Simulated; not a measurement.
# Charge state −1 of La_Mg in MgO (Fm-3m)

Aim: the structure, spin and electronic states of La_Mg in MgO (Fm-3m) with charge −1. The model is a cell of 54 host atoms with 1 Mg taken out and 1 La put in.

Program: an electronic-structure code. Level of theory: plane-wave PAW DFT, r2SCAN; relaxation and single points of a defect supercell at fixed charge in a uniform background. Results are calculated unless marked as measured.

### 1. The starting structure

The cell holds 54 atoms: 26 Mg, 27 O and 1 La. Its edges and angles: a = 8.925 Å, b = 8.925 Å, c = 8.925 Å, α = 60.0°, β = 60.0°, γ = 60.0°. It derives from MgO (space group Fm-3m). Nearest the centre at fractional (0.667, 0.667, 0.333): La51 at 0.00 Å, O28 at 2.10 Å, O32 at 2.10 Å, O44 at 2.10 Å, O50 at 2.10 Å, O46 at 2.10 Å, O34 at 2.10 Å, Mg35 at 2.98 Å. The cell carries charge −1.

Screening for the image-charge correction: ε∞ = 3.24, ε0 = 10.37, from a response run on this crystal (DFPT, PBEsol) at that run's own cell.

The cell's shortest repeat is 8.9 Å.

### 2. Relaxing the atoms, r2SCAN

Each atom starts 0.05 Å or so off its site in a random direction: a symmetric start keeps its symmetry, and would miss off-centre moves and Jahn–Teller distortions. Forces are taken at one point at (¼, ¼, ¼). The cell holds 1 electron more than the neutral one, with a uniform background that keeps it neutral on the whole.

File qm1.relax/input.yaml:

```yaml
crystal:
  lattice:
    - [0.0, 6.31124291, 6.31124291]
    - [6.31124291, 0.0, 6.31124291]
    - [6.31124291, 6.31124291, 0.0]
  atoms:
    - { symbol: Mg, position: [0.0, 0.0, 0.0] }
    - { symbol: O, position: [0.16666667, 0.16666667, 0.16666667] }
    - { symbol: Mg, position: [0.0, 0.0, 0.33333333] }
    - { symbol: O, position: [0.16666667, 0.16666667, 0.5] }
    - { symbol: Mg, position: [0.0, 0.0, 0.66666667] }
    - { symbol: O, position: [0.16666667, 0.16666667, 0.83333333] }
    - { symbol: Mg, position: [0.0, 0.33333333, 0.0] }
    - { symbol: O, position: [0.16666667, 0.5, 0.16666667] }
    - { symbol: Mg, position: [0.0, 0.33333333, 0.33333333] }
    - { symbol: O, position: [0.16666667, 0.5, 0.5] }
    - { symbol: Mg, position: [0.0, 0.33333333, 0.66666667] }
    - { symbol: O, position: [0.16666667, 0.5, 0.83333333] }
    - { symbol: Mg, position: [0.0, 0.66666667, 0.0] }
    - { symbol: O, position: [0.16666667, 0.83333333, 0.16666667] }
    - { symbol: Mg, position: [0.0, 0.66666667, 0.33333333] }
    - { symbol: O, position: [0.16666667, 0.83333333, 0.5] }
    - { symbol: Mg, position: [0.0, 0.66666667, 0.66666667] }
    - { symbol: O, position: [0.16666667, 0.83333333, 0.83333333] }
    - { symbol: Mg, position: [0.33333333, 0.0, 0.0] }
    - { symbol: O, position: [0.5, 0.16666667, 0.16666667] }
    - { symbol: Mg, position: [0.33333333, 0.0, 0.33333333] }
    - { symbol: O, position: [0.5, 0.16666667, 0.5] }
    - { symbol: Mg, position: [0.33333333, 0.0, 0.66666667] }
    - { symbol: O, position: [0.5, 0.16666667, 0.83333333] }
    - { symbol: Mg, position: [0.33333333, 0.33333333, 0.0] }
    - { symbol: O, position: [0.5, 0.5, 0.16666667] }
    - { symbol: Mg, position: [0.33333333, 0.33333333, 0.33333333] }
    - { symbol: O, position: [0.5, 0.5, 0.5] }
    - { symbol: Mg, position: [0.33333333, 0.33333333, 0.66666667] }
    - { symbol: O, position: [0.5, 0.5, 0.83333333] }
    - { symbol: Mg, position: [0.33333333, 0.66666667, 0.0] }
    - { symbol: O, position: [0.5, 0.83333333, 0.16666667] }
    - { symbol: Mg, position: [0.33333333, 0.66666667, 0.33333333] }
    - { symbol: O, position: [0.5, 0.83333333, 0.5] }
    - { symbol: Mg, position: [0.33333333, 0.66666667, 0.66666667] }
    - { symbol: O, position: [0.5, 0.83333333, 0.83333333] }
    - { symbol: Mg, position: [0.66666667, 0.0, 0.0] }
    - { symbol: O, position: [0.83333333, 0.16666667, 0.16666667] }
    - { symbol: Mg, position: [0.66666667, 0.0, 0.33333333] }
    - { symbol: O, position: [0.83333333, 0.16666667, 0.5] }
    - { symbol: Mg, position: [0.66666667, 0.0, 0.66666667] }
    - { symbol: O, position: [0.83333333, 0.16666667, 0.83333333] }
    - { symbol: Mg, position: [0.66666667, 0.33333333, 0.0] }
    - { symbol: O, position: [0.83333333, 0.5, 0.16666667] }
    - { symbol: Mg, position: [0.66666667, 0.33333333, 0.33333333] }
    - { symbol: O, position: [0.83333333, 0.5, 0.5] }
    - { symbol: Mg, position: [0.66666667, 0.33333333, 0.66666667] }
    - { symbol: O, position: [0.83333333, 0.5, 0.83333333] }
    - { symbol: Mg, position: [0.66666667, 0.66666667, 0.0] }
    - { symbol: O, position: [0.83333333, 0.83333333, 0.16666667] }
    - { symbol: La, position: [0.66666667, 0.66666667, 0.33333333] }
    - { symbol: O, position: [0.83333333, 0.83333333, 0.5] }
    - { symbol: Mg, position: [0.66666667, 0.66666667, 0.66666667] }
    - { symbol: O, position: [0.83333333, 0.83333333, 0.83333333] }
  host:
    repeats: [3, 3, 3]
    atoms:
      - { symbol: Mg, position: [0.0, 0.0, 0.0] }
      - { symbol: O, position: [0.5, 0.5, 0.5] }
total_charge: -1
basis:
  ecutwfc: 500
  xc_grid: 2
hamiltonian:
  xc: r2scan
  pseudopotentials: { kind: paw, paw: { folder: soft_1 } }
kpoints:
  mp_grid: { grid: [1, 1, 1], shift: [0.25, 0.25, 0.25] }
scf:
  occupations: { method: fixed }
  max_iter: 80
output:
  forces: true
  charged_corrections:
    epsilon: 3.24
    static_epsilon: 10.37
    defect_position: [0.666667, 0.666667, 0.333333]
relax:
  f_tol: 0.02
  max_steps: 80
  random_displacement: { amplitude: 0.05, seed: 9076 }
checkpoint:
  write: "../qm1.relax.run"
  compress: false
  write_wavefunctions: true
  write_every: 100000
```

Launch:

```
$ dft run input.yaml --threads 4 --pin off --max-ram 7536MiB --backend cpu --events-out ev --progress --plain --runs-dir out
```

Numbers of over 12 decimals in the logs are rounded to 6 here.

The log of the run:

```text
[... repeated set-up lines and file paths are left out, and long positions are rounded to six places ...]
Engine: dft, aarch64-unknown-linux-gnu
Pseudopotentials: kind: paw
Pseudopotential: Mg, paw, valence charge 10, recommended cutoff 500 eV (meta_gga), soft_1/Mg.paw
Pseudopotential: O, paw, valence charge 6, recommended cutoff 500 eV (meta_gga), soft_1/O.paw
Pseudopotential: La, paw, valence charge 11, recommended cutoff 500 eV (meta_gga), soft_1/La.paw
Functional definition: r2SCAN
  parameter k0 = 0.174
  parameter k1 = 0.065
  parameter a1 = 4.9479
  exchange = r2scan_x(k0 = k0, k1 = k1, a1 = a1)
  correlation = r2scan_c
Crystal: 54 atoms, lattice volume = 502.776 Å³
Basis set: ecut = 500 eV, 12675 PW (Γ), exchange–correlation on 144×144×144 points (8 copies of the dense FFT grid, shifted against one another)
Bands: 271, of which v1, the nominal top of the filled ones, is band 217 counted from 1 (216 counted from 0)
Symmetry: 1 space group operations
k-points: 1
Non-local potential: Mg, projectors of the file, l = 0: 3, l = 1: 2, l = 2: 1
Non-local potential: O, projectors of the file, l = 0: 2, l = 1: 2, l = 2: 1
Non-local potential: La, projectors of the file, l = 0: 3, l = 1: 2, l = 2: 2, l = 3: 3
PAW form: soft (Blöchl's): semilocal exchange-correlation on the pseudo side does not see the compensation charge
PAW frozen core: Mg, regenerated for the run's functional (the file was generated under x = pbe(κ = 0.804, μ = 0.219515), c = pbe(β = 0.066725))
PAW frozen core: O, regenerated for the run's functional (the file was generated under x = pbe(κ = 0.804, μ = 0.219515), c = pbe(β = 0.066725))
PAW frozen core: La, regenerated for the run's functional (the file was generated under x = pbe(κ = 0.804, μ = 0.219515), c = pbe(β = 0.066725))
PAW one-centre angular grid: Mg, 302 points (default); XC on 224 Gauss nodes
PAW one-centre angular grid: O, 302 points (default); XC on 160 Gauss nodes
PAW one-centre angular grid: La, 974 points (default); XC on 160 Gauss nodes
Initial density: superposition of atomic densities (chi_scale 0.1, normalization cell, long waves kept (reshape's long-wave potential 0.06 eV rms))
Initial wavefunctions: pseudopotential atomic-orbital guess
Functional: x = r2scan, c = r2scan; τ floored in thin density (d = 2e-4 eV/Å³)
SCF iter   1: F=—  HF=-71762.805231 eV  |F-HF|=—  |Δ(HF+E_count)|=         —  Δρ=1.03e-1  dr2=7.79e1  dr2_τ=2.59e0  ethr=3.10e-3  ⟨swp⟩=4.0  Hψ=769  notcnv=0  defer=50
preconditioner: auto → Resta (q_TF=auto, 2.662 Å⁻¹)  ε∞=3.4  [insulator: Δε(μ)=0.470 eV  Ē_g=15.652 eV  n_scr=168 (ndim 8)  ℏωp=24.5 eV  f_vac=0.000  ε∞_Penn≈3.4]
SCF iter   2: F=—  HF=-71767.272458 eV  |F-HF|=—  |Δ(HF+E_count)|=    4.47e0  Δρ=5.12e-2  dr2=1.21e1  dr2_τ=1.24e0  ethr=3.10e-3  ⟨swp⟩=4.0  Hψ=505  notcnv=0  defer=50
SCF iter   3: F=—  HF=-71767.252028 eV  |F-HF|=—  |Δ(HF+E_count)|=   2.04e-2  Δρ=3.18e-2  dr2=3.97e0  dr2_τ=1.28e-1  ethr=2.78e-3  ⟨swp⟩=4.0  Hψ=416  notcnv=0  defer=49
SCF iter   4: F=—  HF=-71768.033272 eV  |F-HF|=—  |Δ(HF+E_count)|=   7.81e-1  Δρ=6.90e-3  dr2=2.46e-1  dr2_τ=2.84e-2  ethr=9.16e-4  ⟨swp⟩=4.0  Hψ=413  notcnv=0  defer=51
SCF iter   5: F=—  HF=-71768.071827 eV  |F-HF|=—  |Δ(HF+E_count)|=   3.86e-2  Δρ=4.10e-3  dr2=1.19e-1  dr2_τ=4.30e-3  ethr=5.66e-5  ⟨swp⟩=2.0  Hψ=406  notcnv=0  defer=51
SCF iter   6: F=—  HF=-71768.042974 eV  |F-HF|=—  |Δ(HF+E_count)|=   2.89e-2  Δρ=1.09e-3  dr2=7.02e-3  dr2_τ=1.86e-4  ethr=2.75e-5  ⟨swp⟩=5.0  Hψ=348  notcnv=0  defer=52
SCF iter   7: F=—  HF=-71768.042193 eV  |F-HF|=—  |Δ(HF+E_count)|=   7.81e-4  Δρ=3.67e-4  dr2=6.58e-4  dr2_τ=2.91e-5  ethr=1.62e-6  ⟨swp⟩=3.0  Hψ=387  notcnv=0  defer=52
SCF iter   8: F=—  HF=-71768.042081 eV  |F-HF|=—  |Δ(HF+E_count)|=   1.13e-4  Δρ=9.54e-5  dr2=3.30e-5  dr2_τ=4.24e-6  ethr=1.52e-7  ⟨swp⟩=3.0  Hψ=338  notcnv=0  defer=52
SCF iter   9: F=-71768.042073 eV  HF=-71768.042075 eV  |F-HF|=1.63e-6  |Δ(HF+E_count)|=   5.45e-6  Δρ=2.36e-5  dr2=3.24e-6  dr2_τ=8.29e-8  ethr=2.30e-9  ⟨swp⟩=4.0  Hψ=822  notcnv=0
SCF 1 converged in 9 iterations: F = -71768.042073 eV  dr2 = 3.24e-6
  greatest PAW one-centre occupation: 1.000 electrons in one spin orbital (limit 2), on the Mg atom at site 4 (counted from 0), in its partial waves of l = 0
relax step   1: F+E_penalty+E_count = -71768.04207348 eV  Δ(F+E_penalty+E_count) = +0.000e0 eV  max|allowed force component| = 6.059e0 eV/Å  Δτ_max = 0.0000 Å  (9 SCF iters, dr2 threshold 1.00e-5 eV, accepted)
[... the SCF cycles and remarks between the steps are left out from here to the last step ...]
relax step   2: F+E_penalty+E_count = -71771.33465137 eV  Δ(F+E_penalty+E_count) = -3.293e0 eV  max|allowed force component| = 9.516e-1 eV/Å  Δτ_max = 0.1951 Å  (6 SCF iters, dr2 threshold 1.00e-4 eV, accepted)
relax step   3: F+E_penalty+E_count = -71771.82275154 eV  Δ(F+E_penalty+E_count) = -4.881e-1 eV  max|allowed force component| = 1.193e-1 eV/Å  Δτ_max = 0.0628 Å  (6 SCF iters, dr2 threshold 5.66e-5 eV, accepted)
relax step   4: F+E_penalty+E_count = -71771.82978506 eV  Δ(F+E_penalty+E_count) = -7.034e-3 eV  max|allowed force component| = 1.695e-2 eV/Å  Δτ_max = 0.0150 Å  (6 SCF iters, dr2 threshold 8.89e-7 eV, accepted)
relax step   5: F+E_penalty+E_count = -71771.82978511 eV  Δ(F+E_penalty+E_count) = -5.054e-8 eV  max|allowed force component| = 1.692e-2 eV/Å  Δτ_max = 0.0000 Å  (2 SCF iters, accepted)
relax step   6: F+E_penalty+E_count = -71771.82500064 eV  Δ(F+E_penalty+E_count) = +4.784e-3 eV  max|allowed force component| = 7.295e-2 eV/Å  Δτ_max = 0.0097 Å  (6 SCF iters, rejected (line search))
Initial density: read from a saved state, or passed on in memory by an earlier SCF of this step, an earlier step, the calling program or the single point that the run made first
iter 1 solved again at ethr=8.18e-9 eV; its pass at ethr=3.10e-3 eV (dr2=3.55e-5 eV) is discarded
SCF iter   1: F=—  HF=-71771.829785 eV  |F-HF|=—  |Δ(HF+E_count)|=         —  Δρ=1.76e-6  dr2=8.75e-9  dr2_τ=2.36e-9  ethr=8.18e-9  ⟨swp⟩=4.0  Hψ=1738  notcnv=0  defer=52
SCF iter   2: F=-71771.829785 eV  HF=-71771.829785 eV  |F-HF|=1.32e-9  |Δ(HF+E_count)|=   1.94e-9  Δρ=9.74e-7  dr2=3.07e-9  dr2_τ=2.12e-10  ethr=2.02e-12  ⟨swp⟩=5.0  Hψ=823  notcnv=0
SCF 7 converged in 2 iterations: F = -71771.829785 eV  dr2 = 3.07e-9
relax step   7: F+E_penalty+E_count = -71771.82978511 eV  Δ(F+E_penalty+E_count) = -8.149e-10 eV  max|allowed force component| = 1.692e-2 eV/Å  Δτ_max = 0.0000 Å  (2 SCF iters, accepted)
NSCF: frozen V_eff on 1 k-points
the band table was solved once a step of the walk had ended and its energy, with any forces and stress, was formed, with the checks that follow a solve (1179 applications of the Hamiltonian). They found nothing against the state; [...]
iter 1 solved again at ethr=1.00e-12 eV; its pass at ethr=3.10e-3 eV (dr2=3.03e-9 eV) is discarded
SCF iter   1: F=—  HF=-71771.829785 eV  |F-HF|=—  |Δ(HF+E_count)|=         —  Δρ=9.74e-7  dr2=3.07e-9  dr2_τ=2.12e-10  ethr=1.00e-12  ⟨swp⟩=3.0  Hψ=970  notcnv=0
SCF iter   2: F=-71771.829785 eV  HF=-71771.829785 eV  |F-HF|=5.97e-10  |Δ(HF+E_count)|=   1.06e-9  Δρ=5.68e-7  dr2=1.20e-9  dr2_τ=6.74e-11  ethr=1.00e-12  ⟨swp⟩=2.0  Hψ=492  notcnv=0
SCF 8 converged in 2 iterations: F = -71771.829785 eV  dr2 = 1.20e-9
NSCF: frozen V_eff on 1 k-points
the band table was solved once a step of the walk had ended and its energy, with any forces and stress, was formed, with the checks that follow a solve (811 applications of the Hamiltonian). They found nothing against the state; [...]
SCF converged after 2 iterations
Free energy (F): -71771.829785 eV
Harris-Foulkes:  -71771.829785 eV  (|F-HF|=5.97e-10)
Internal energy: -71771.829785 eV  (E = F + TS)
E sigma→0 (E₀):  -71771.829785 eV
Fermi energy:    14.420403 eV
--- Per-component energies (eV) ---
  E_band       = -7896.725397
  E_kinetic    = 6775.400412
  E_local      = -44411.715845  (includes V_loc(G=0)·N_el)
  E_nonlocal   = 6558.340396
  E_hartree    = 14857.733911
  E_xc         = -2797.506233
  E_vxc        = -3993.211405  (∫ρ·V_xc dr)
  E_paw        = -17802.108088  (= ΣΔE_a)
  E_vpaw       = -2793.245907  (= ΣTr[D̂ρ^β])
  E_aug_tail   = 0.007257  (compensation charges beyond the density's cutoff)
  E_vtau       = 252.231820  (kinetic-family band-sum trace: ∫τ·v_τ [+ j·A + Jᵃ·Aᵃ] dr)
  E_ewald      = -34950.505999
  E_core_change = -1.475597  (= ΣΔE_core)
  E_smearing   = -0.000000  (= −TS)
  E_closure    = 0.000000  (closes the sum)
  E_deformation_potential = -19.230774  (in the stress; not in F)
  Σ components = -71771.829785   (vs F -71771.829785, Δ=0.00e0)
--- Forces (eV/Å), atoms counted from 1 ---
  atom   1  Mg     0.00133668     0.00084163     0.00673378
  atom   2  O      0.00030704    -0.00073324    -0.00190070
  [... 25 atoms left out ...]
  atom  28  O     -0.00523805     0.00060776     0.01549593
  [... 3 atoms left out ...]
  atom  32  O      0.00121085     0.01535996    -0.00049086
  [... 1 atom left out ...]
  atom  34  O     -0.01604194    -0.00217873     0.00553922
  atom  35  Mg     0.00413486    -0.00109614    -0.00378146
  [... 8 atoms left out ...]
  atom  44  O      0.01705888     0.00125616    -0.00631539
  [... 1 atom left out ...]
  atom  46  O     -0.00112576    -0.01442342    -0.00009245
  atom  47  Mg     0.00055625     0.00142760    -0.00316716
  [... 2 atoms left out ...]
  atom  50  O      0.00660062    -0.00099949    -0.01772554
  atom  51  La    -0.00031285    -0.00067459     0.00047119
  [... 1 atom left out ...]
  atom  53  Mg     0.00514881     0.00414233    -0.00057607
  [... 1 atom left out ...]
  max |Σ_I F_I| component: 4.34e-2 eV/Å
--- Charged-cell corrections in eV (Makov–Payne, q = -1.000 e, ε = 10.370) ---
  F (periodic)     = -71771.829785  (uncorrected; the corrections below are reported, never added to it)
  E_corr1          = +0.252188  (monopole, q²α_M/2εL)
  F Makov-Payne    = -71771.577597  (F + E_corr1; no measured alignment; for a localised charge, not one spread in a band: unchecked)
  no potential alignment in this run, which stands beside a crystal: run the host's input off dft write-host-input, and read the two finished runs by dft place-levels (neither reads a slab, a wire or a sheet, whose cell leaves a vacuum)
--- Band table (eV) ---
  k-point 0: bands = ["-66.6938", "-66.6911", "-66.6908", "-66.6903", [... 263 left out ...] "21.5758", "21.6100", "21.6123", "21.6858"]
--- Relaxed structure (7 steps of the walk, 6 accepted, 0 SCFs on fresh bases) ---
  F+E_penalty+E_count = -71771.82978511 eV   max|allowed force component| = 1.692e-2 eV/Å
  atoms:
    - { symbol: Mg, position: [0.001812, 0.003106, -0.002180] }
    - { symbol: O, position: [0.165356, 0.166632, 0.166660] }
    [... 25 atoms left out ...]
    - { symbol: O, position: [0.485243, 0.486746, 0.515338] }
    [... 3 atoms left out ...]
    - { symbol: O, position: [0.485378, 0.847609, 0.154218] }
    [... 1 atom left out ...]
    - { symbol: O, position: [0.484372, 0.846584, 0.514495] }
    - { symbol: Mg, position: [0.322737, 0.666664, 0.676970] }
    [... 8 atoms left out ...]
    - { symbol: O, position: [0.846459, 0.486762, 0.154087] }
    [... 1 atom left out ...]
    - { symbol: O, position: [0.845425, 0.485756, 0.514360] }
    - { symbol: Mg, position: [0.665383, 0.324015, 0.676971] }
    [... 2 atoms left out ...]
    - { symbol: O, position: [0.845604, 0.846608, 0.153212] }
    - { symbol: La, position: [0.665425, 0.666692, 0.334273] }
    [... 1 atom left out ...]
    - { symbol: Mg, position: [0.665302, 0.666590, 0.676980] }
    [... 1 atom left out ...]
```

Elapsed: 89 s, on 4 threads of Arm Neoverse V1, shared host; peak memory 1.6 GiB.

Relaxation path:

```tsv
step	energy less that of the first step (eV)	largest force component (eV/Å)
1	0.0000	6.0589
2	-3.2926	0.9516
3	-3.7807	0.1193
4	-3.7877	0.0170
5	-3.7877	0.0169
6	-3.7829	0.0730
7	-3.7877	0.0169
```

Relaxation step 6 was tried and not accepted.

The atoms that moved most (Å, from the sites as typed, ahead of the random displacement, the mean shift of all atoms taken out):

```tsv
atom	dx	dy	dz	length
O50	-0.007	-0.006	0.169	0.169
O44	-0.169	0.005	0.007	0.169
O34	0.169	-0.005	-0.007	0.169
O32	0.005	-0.169	0.006	0.169
O28	0.007	0.006	-0.169	0.169
O46	-0.005	0.169	-0.006	0.169
Mg13	-0.059	0.000	0.059	0.084
Mg37	0.000	-0.059	0.059	0.083
```

The largest force component ends at 0.0169 eV/Å, within the tolerance of 0.02 eV/Å. The energy fell by 3.79 eV, counted from the randomly displaced start.

Neighbours of La51 at the end:

```tsv
atom	distance (Å)
O46	2.273
O50	2.273
O32	2.273
O34	2.273
O44	2.273
O28	2.273
Mg49	3.058
Mg53	3.058
Mg15	3.058
Mg39	3.058
Mg33	3.058
Mg45	3.058
Mg37	3.058
Mg9	3.059
Mg47	3.059
Mg13	3.059
```

(Part 1 of 2 ends here.)

[Logs are printed without paths, hosts, clocks, repeated set-up lines and the standing remarks that a program may print on its own settings, such as how far it seeks lower states.]

[Hosts, paths, dates, database ids (printed as entryN), source tags and the programs' standing remarks are cut or masked in the printed files.]

[A defect's name tells the site on which it was built; relaxed atoms can leave that site.]

[For some hosts the program warned that the k-mesh of the response run may be too coarse for force constants and the static dielectric constant; such warnings are not shown here.]
